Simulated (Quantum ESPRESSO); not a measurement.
**LiBr (Fm-3m): a volume series of phonon spectra**

Wanted: mode Grüneisen parameters of LiBr and a free-energy fit over volumes.

Experimental results on record:
- volume expansion coefficient 149.4 1e-6/K and heat capacity C_P per formula unit 48.9 J/mol/K near room temperature (given in “High-Throughput Prediction of Finite-Temperature Properties using the Quasi-Harmonic Approximation”, 2016, arXiv:1603.06924)
- volume expansion coefficient 146.7 1e-6/K near room temperature (given in “Descriptors for thermal expansion in solids”, 2017, arXiv:1701.03966)

Main program and level: Quantum ESPRESSO 7.5; DFT LDA, scalar-relativistic, plane waves, GBRV ultrasoft pseudopotentials.

## 1. The structure

Symmetry: Fm-3m, No. 225, cubic system. The conventional cell has a = 5.501 Å, b = 5.501 Å, c = 5.501 Å, α = 90.00°, β = 90.00°, γ = 90.00°. Nearest to Li lie 6 Br at 2.75 Å. Br has 6 Li at 2.75 Å nearest. Farther neighbours and most contacts between anions are not listed.

Coordinates:

```cif
data_structure
_symmetry_space_group_name_H-M 'Fm-3m'
_symmetry_Int_Tables_number 225
_cell_length_a 5.5013
_cell_length_b 5.5013
_cell_length_c 5.5013
_cell_angle_alpha 90.000
_cell_angle_beta 90.000
_cell_angle_gamma 90.000
_cell_volume 166.49
loop_
_atom_site_label
_atom_site_type_symbol
_atom_site_symmetry_multiplicity
_atom_site_Wyckoff_symbol
_atom_site_fract_x
_atom_site_fract_y
_atom_site_fract_z
_atom_site_occupancy
Li1 Li 4 a 0.00000 0.00000 0.00000 1
Br1 Br 4 b 0.50000 0.00000 0.00000 1
```

## 2. A first coarse run

A cheap single point shows whether the cell is a metal or an insulator and how far it is from rest; that sets the k-mesh and the occupations of what follows.

probe.in reads:

```
 &control
    calculation='scf',
    prefix='x',
    outdir='./tmp',
    pseudo_dir='./pseudo',
    tprnfor=.true.,
    tstress=.true.,
    verbosity='high',
 /
 &system
    ibrav=0,
    nat=2,
    ntyp=2,
    ecutwfc=45.0,
    ecutrho=270.0,
    occupations='smearing',
    smearing='gaussian',
    degauss=0.01,
 /
 &electrons
    conv_thr=1.0d-07,
    mixing_beta=0.7,
    electron_maxstep=100,
 /
ATOMIC_SPECIES
 Li      6.9400  Li.upf
 Br     79.9040  Br.upf
CELL_PARAMETERS angstrom
     0.000000000    2.750650000    2.750650000
     2.750650000    0.000000000    2.750650000
     2.750650000    2.750650000    0.000000000
ATOMIC_POSITIONS crystal
 Li     0.000000000   0.000000000   0.000000000
 Br     0.500000000   0.500000000   0.500000000
K_POINTS automatic
 6 6 6 0 0 0
```

Started as:

```bash
$ OMP_NUM_THREADS=1 mpirun -n 8 pw.x -nk 8 -in probe.in > probe.out
```

The log of the run:

```text
Program PWSCF v.7.5

     This program is part of the open-source Quantum ESPRESSO suite
     for quantum simulation of materials; please cite
         "P. Giannozzi et al., J. Phys.:Condens. Matter 21 395502 (2009);
         "P. Giannozzi et al., J. Phys.:Condens. Matter 29 465901 (2017);
         "P. Giannozzi et al., J. Chem. Phys. 152 154105 (2020);
     in publications or presentations arising from this work. More details at

     Message from routine setup:
     using ibrav=0 with symmetry is DISCOURAGED, use correct ibrav instead

     G-vector sticks info
     --------------------
     sticks:   dense  smooth     PW     G-vecs:    dense   smooth      PW
     Sum        1015     673    211                20995    11575    1989

     Using Slab Decomposition

     bravais-lattice index     =            0
     lattice parameter (alat)  =       7.3510  a.u.
     unit-cell volume          =     280.8876 (a.u.)^3
     number of atoms/cell      =            2
     number of atomic types    =            2
     number of electrons       =        10.00
     number of Kohn-Sham states=            9
     kinetic-energy cutoff     =      45.0000  Ry
     charge density cutoff     =     270.0000  Ry
     scf convergence threshold =      1.0E-07
     mixing beta               =       0.7000
     number of iterations used =            8  plain     mixing
     Exchange-correlation=  SLA  PZ   NOGX NOGC
                           (   1   1   0   0   0   0   0)

     celldm(1)=   7.351047  celldm(2)=   0.000000  celldm(3)=   0.000000
     celldm(4)=   0.000000  celldm(5)=   0.000000  celldm(6)=   0.000000

     crystal axes: (cart. coord. in units of alat)
               a(1) = (   0.000000   0.707107   0.707107 )
               a(2) = (   0.707107   0.000000   0.707107 )
               a(3) = (   0.707107   0.707107   0.000000 )

     reciprocal axes: (cart. coord. in units 2 pi/alat)
               b(1) = ( -0.707107  0.707107  0.707107 )
               b(2) = (  0.707107 -0.707107  0.707107 )
               b(3) = (  0.707107  0.707107 -0.707107 )

     PseudoPot. # 1 for Li read from file:
     ./pseudo/Li.upf
     Pseudo is Ultrasoft, Zval =  3.0
     Using radial grid of  751 points,  5 beta functions with:
                l(1) =   0
                l(2) =   0
                l(3) =   0
                l(4) =   1
                l(5) =   1
     Q(r) pseudized with 10 coefficients,  rinner =    1.150   1.150   1.150

     PseudoPot. # 2 for Br read from file:
     ./pseudo/Br.upf
     Pseudo is Ultrasoft + core correction, Zval =  7.0
     Using radial grid of  879 points,  6 beta functions with:
                l(1) =   0
                l(2) =   0
                l(3) =   1
                l(4) =   1
                l(5) =   2
                l(6) =   2
     Q(r) pseudized with  8 coefficients,  rinner =    1.100   1.100   1.100
                                                       1.100   1.100

     atomic species   valence    mass     pseudopotential
     Li                3.00     6.94000     Li( 1.00)
     Br                7.00    79.90400     Br( 1.00)

     48 Sym. Ops., with inversion, found

                                    s                        frac. trans.

      isym =  1     identity

 cryst.   s( 1) = (     1          0          0      )
                  (     0          1          0      )
                  (     0          0          1      )

 cart.    s( 1) = (  1.0000000 -0.0000000  0.0000000 )
                  ( -0.0000000  1.0000000  0.0000000 )
                  ( -0.0000000  0.0000000  1.0000000 )

      isym =  2     180 deg rotation - cart. axis [0,0,1]

 cryst.   s( 2) = (     0          1         -1      )
                  (     1          0         -1      )
                  (     0          0         -1      )

 cart.    s( 2) = ( -1.0000000  0.0000000  0.0000000 )
                  (  0.0000000 -1.0000000  0.0000000 )
                  (  0.0000000 -0.0000000  1.0000000 )

      isym =  3     180 deg rotation - cart. axis [0,1,0]

 cryst.   s( 3) = (     0         -1          1      )
                  (     0         -1          0      )
                  (     1         -1          0      )

 cart.    s( 3) = ( -1.0000000 -0.0000000 -0.0000000 )
                  (  0.0000000  1.0000000 -0.0000000 )
                  (  0.0000000  0.0000000 -1.0000000 )

      isym =  4     180 deg rotation - cart. axis [1,0,0]

 cryst.   s( 4) = (    -1          0          0      )
                  (    -1          0          1      )
                  (    -1          1          0      )

 cart.    s( 4) = (  1.0000000  0.0000000 -0.0000000 )
                  ( -0.0000000 -1.0000000 -0.0000000 )
                  ( -0.0000000 -0.0000000 -1.0000000 )

      isym =  5     180 deg rotation - cart. axis [1,1,0]

 cryst.   s( 5) = (    -1          0          1      )
[...]
cart.    s( 5) = ( -0.0000000  1.0000000 -0.0000000 )
[...]
isym =  6     180 deg rotation - cart. axis [1,-1,0]

 cryst.   s( 6) = (     0         -1          0      )
[...]
cart.    s( 6) = (  0.0000000 -1.0000000 -0.0000000 )
[...]
isym =  7      90 deg rotation - cart. axis [0,0,-1]

 cryst.   s( 7) = (     0          1          0      )
[...]
cart.    s( 7) = (  0.0000000  1.0000000  0.0000000 )
[...]
isym =  8      90 deg rotation - cart. axis [0,0,1]

 cryst.   s( 8) = (     1          0         -1      )
[...]
cart.    s( 8) = ( -0.0000000 -1.0000000  0.0000000 )
[...]
isym =  9     180 deg rotation - cart. axis [1,0,1]

 cryst.   s( 9) = (    -1          1          0      )
[...]
cart.    s( 9) = (  0.0000000  0.0000000  1.0000000 )
[...]
isym = 10     180 deg rotation - cart. axis [-1,0,1]

 cryst.   s(10) = (     0          0         -1      )
[...]
cart.    s(10) = ( -0.0000000  0.0000000 -1.0000000 )
[...]
isym = 11      90 deg rotation - cart. axis [0,1,0]

 cryst.   s(11) = (     0          0          1      )
[...]
cart.    s(11) = ( -0.0000000 -0.0000000  1.0000000 )
[...]
isym = 12      90 deg rotation - cart. axis [0,-1,0]

 cryst.   s(12) = (     1         -1          0      )
[...]
cart.    s(12) = (  0.0000000 -0.0000000 -1.0000000 )
[...]
isym = 13     180 deg rotation - cart. axis [0,1,1]

[...]
11.5180

     occupation numbers
     1.0000   1.0000   1.0000   1.0000   1.0000   0.0000   0.0000   0.0000
     0.0000

          k = 0.2357 0.2357-0.2357 (  1441 PWs)   bands (ev):

   -41.5528 -11.4140  -0.6183   1.5361   1.5361   7.3296  10.1412  10.1412
    12.0501

     occupation numbers
     1.0000   1.0000   1.0000   1.0000   1.0000   0.0000   0.0000   0.0000
     0.0000

          k =-0.3536-0.3536 0.3536 (  1458 PWs)   bands (ev):

   -41.5525 -11.2870  -1.1936   1.4762   1.4762   7.0881   9.6450   9.6450
    13.2709

     occupation numbers
     1.0000   1.0000   1.0000   1.0000   1.0000   0.0000   0.0000   0.0000
     0.0000

          k = 0.2357 0.0000-0.0000 (  1431 PWs)   bands (ev):

   -41.5533 -11.6104   0.8385   1.4085   1.4085   7.7335  10.6343  10.6360
    12.2189

     occupation numbers
     1.0000   1.0000   1.0000   1.0000   1.0000   0.0000   0.0000   0.0000
     0.0000

          k = 0.3536 0.1179-0.1179 (  1426 PWs)   bands (ev):

   -41.5528 -11.4124  -0.2495   1.1577   1.1934   8.4373   9.6751  10.4792
    11.5220

     occupation numbers
     1.0000   1.0000   1.0000   1.0000   1.0000   0.0000   0.0000   0.0000
     0.0000

          k =-0.2357-0.4714 0.4714 (  1435 PWs)   bands (ev):

   -41.5524 -11.2414  -0.9812   0.7832   1.2154   8.0736   9.5197  10.4742
    12.2702

     occupation numbers
     1.0000   1.0000   1.0000   1.0000   1.0000   0.0000   0.0000   0.0000
     0.0000

          k =-0.1179-0.3536 0.3536 (  1427 PWs)   bands (ev):

   -41.5525 -11.2860  -0.7776   0.6306   1.4546   8.0914  10.0230  10.1059
    11.9308

     occupation numbers
     1.0000   1.0000   1.0000   1.0000   1.0000   0.0000   0.0000   0.0000
     0.0000

          k = 0.0000-0.2357 0.2357 (  1416 PWs)   bands (ev):

[...]
occupation numbers
[...]
k = 0.4714 0.0000-0.0000 (  1439 PWs)   bands (ev):

[...]
occupation numbers
[...]
k =-0.1179-0.5893 0.5893 (  1435 PWs)   bands (ev):

[...]
occupation numbers
[...]
k =-0.0000-0.4714 0.4714 (  1430 PWs)   bands (ev):

[...]
occupation numbers
[...]
k =-0.7071 0.0000 0.0000 (  1428 PWs)   bands (ev):

   -41.5521 -11.0950  -1.2082   0.5769   0.5769   7.8095   8.6538  13.0847
    13.8957

     occupation numbers
     1.0000   1.0000   1.0000   1.0000   1.0000   0.0000   0.0000   0.0000
     0.0000

          k =-0.2357-0.4714 0.7071 (  1429 PWs)   bands (ev):

   -41.5524 -11.2397  -0.6089   0.3076   1.0672   9.0892   9.5948  10.1327
    12.0203

     occupation numbers
     1.0000   1.0000   1.0000   1.0000   1.0000   0.0000   0.0000   0.0000
     0.0000

          k =-0.1179-0.3536 0.5893 (  1430 PWs)   bands (ev):

   -41.5522 -11.1485  -0.7226  -0.0703   0.8903   9.1744   9.4640  11.2305
    11.6407

     occupation numbers
     1.0000   1.0000   1.0000   1.0000   1.0000   0.0000   0.0000   0.0000
     0.0000

          k =-0.7071 0.2357 0.0000 (  1430 PWs)   bands (ev):

   -41.5521 -11.0989  -0.8543   0.0116   0.5781   8.7141   9.8662  11.3088
    12.0600

     occupation numbers
     1.0000   1.0000   1.0000   1.0000   1.0000   0.0000   0.0000   0.0000
     0.0000

     the Fermi energy is     4.3493 ev

!    total energy              =     -61.08513930 Ry
     estimated scf accuracy    <       0.00000008 Ry
     smearing contrib. (-TS)   =      -0.00000000 Ry
     internal energy E=F+TS    =     -61.08513930 Ry

     The total energy is F=E-TS. E is the sum of the following terms:
     one-electron contribution =      -8.60006132 Ry
     hartree contribution      =       6.59428694 Ry
     xc contribution           =     -29.09742276 Ry
     ewald contribution        =     -29.98194216 Ry

     convergence has been achieved in   5 iterations

     Forces acting on atoms (cartesian axes, Ry/au):

     atom    1 type  1   force =    -0.00000000   -0.00000000    0.00000000
     atom    2 type  2   force =     0.00000000   -0.00000000   -0.00000000
     The non-local contrib.  to forces
     atom    1 type  1   force =    -0.00000000   -0.00000000    0.00000000
     atom    2 type  2   force =     0.00000000   -0.00000000    0.00000000
     The ionic contribution  to forces
     atom    1 type  1   force =    -0.00000000   -0.00000000   -0.00000000
     atom    2 type  2   force =    -0.00000000    0.00000000   -0.00000000
     The local contribution  to forces
     atom    1 type  1   force =     0.00000000    0.00000000    0.00000000
     atom    2 type  2   force =     0.00000000    0.00000000   -0.00000000
     The core correction contribution to forces
     atom    1 type  1   force =     0.00000000    0.00000000    0.00000000
     atom    2 type  2   force =     0.00000000   -0.00000000    0.00000000
     The Hubbard contrib.    to forces
     atom    1 type  1   force =     0.00000000    0.00000000    0.00000000
     atom    2 type  2   force =     0.00000000    0.00000000    0.00000000
     The SCF correction term to forces
     atom    1 type  1   force =    -0.00000000   -0.00000000   -0.00000000
     atom    2 type  2   force =    -0.00000000   -0.00000000   -0.00000000

     Total force =     0.000000     Total SCF correction =     0.000000

     Computing stress (Cartesian axis) and pressure

          total   stress  (Ry/bohr**3)                   (kbar)     P=      -28.09
  -0.00019095  -0.00000000  -0.00000000          -28.09       -0.00       -0.00
  -0.00000000  -0.00019095  -0.00000000           -0.00      -28.09       -0.00
  -0.00000000  -0.00000000  -0.00019095           -0.00       -0.00      -28.09

     kinetic stress (kbar)   4225.07      0.00      0.00
                                0.00   4225.07      0.00
                                0.00      0.00   4225.07

     local   stress (kbar)   4038.65      0.00      0.00
                                0.00   4038.65      0.00
                                0.00      0.00   4038.65

     nonloc. stress (kbar)  -2288.66      0.00     -0.00
                                0.00  -2288.66     -0.00
                               -0.00     -0.00  -2288.66

     hartree stress (kbar)   1151.18      0.00      0.00
                                0.00   1151.18      0.00
                                0.00      0.00   1151.18

     exc-cor stress (kbar)   8859.75      0.00      0.00
                                0.00   8859.75      0.00
                                0.00      0.00   8859.75

     corecor stress (kbar) -10780.07     -0.00      0.00
                               -0.00 -10780.07      0.00
                                0.00      0.00 -10780.07

     ewald   stress (kbar)  -5234.00     -0.00      0.00
                               -0.00  -5234.00      0.00
                                0.00      0.00  -5234.00

     hubbard stress (kbar)      0.00      0.00      0.00
                                0.00      0.00      0.00
                                0.00      0.00      0.00

     DFT-D   stress (kbar)      0.00      0.00      0.00
[...]
XDM     stress (kbar)      0.00      0.00      0.00
[...]
dft-nl  stress (kbar)      0.00      0.00      0.00
                                0.00      0.00      0.00
                                0.00      0.00      0.00

     TS-vdW  stress (kbar)      0.00      0.00      0.00
                                0.00      0.00      0.00
                                0.00      0.00      0.00

     MDB     stress (kbar)      0.00      0.00      0.00
                                0.00      0.00      0.00
                                0.00      0.00      0.00

     3D-RISM stress (kbar)      0.00      0.00      0.00
                                0.00      0.00      0.00
                                0.00      0.00      0.00

     Writing all to output data dir ./tmp/x.save/ :
     XML data file, charge density, pseudopotentials, collected wavefunctions

   JOB DONE.
```

Run time: 1.2 s. Hardware: 8 MPI ranks of Arm Neoverse V2, shared host; 9.2 s of CPU time.

This step gave:

```
volume per atom   : 20.81 Å³
pressure          : -2.809 GPa
gap on the k-mesh : 4.642 eV
```

The start is under -2.8 GPa at this level and looks like an insulator or semiconductor on this mesh.

(Continued in part 2 of 8.)

[Logs are printed without paths, hosts, clocks, repeated set-up lines and the standing remarks that a program may print on its own settings, such as how far it seeks lower states.]

[Hosts, paths, dates, database ids (printed as entryN), source tags and the programs' standing remarks are cut or masked in the printed files.]

[A step with changed settings may run another functional than the one named; its input shows which.]

[Of the runs on displaced cells, only some may be shown.]
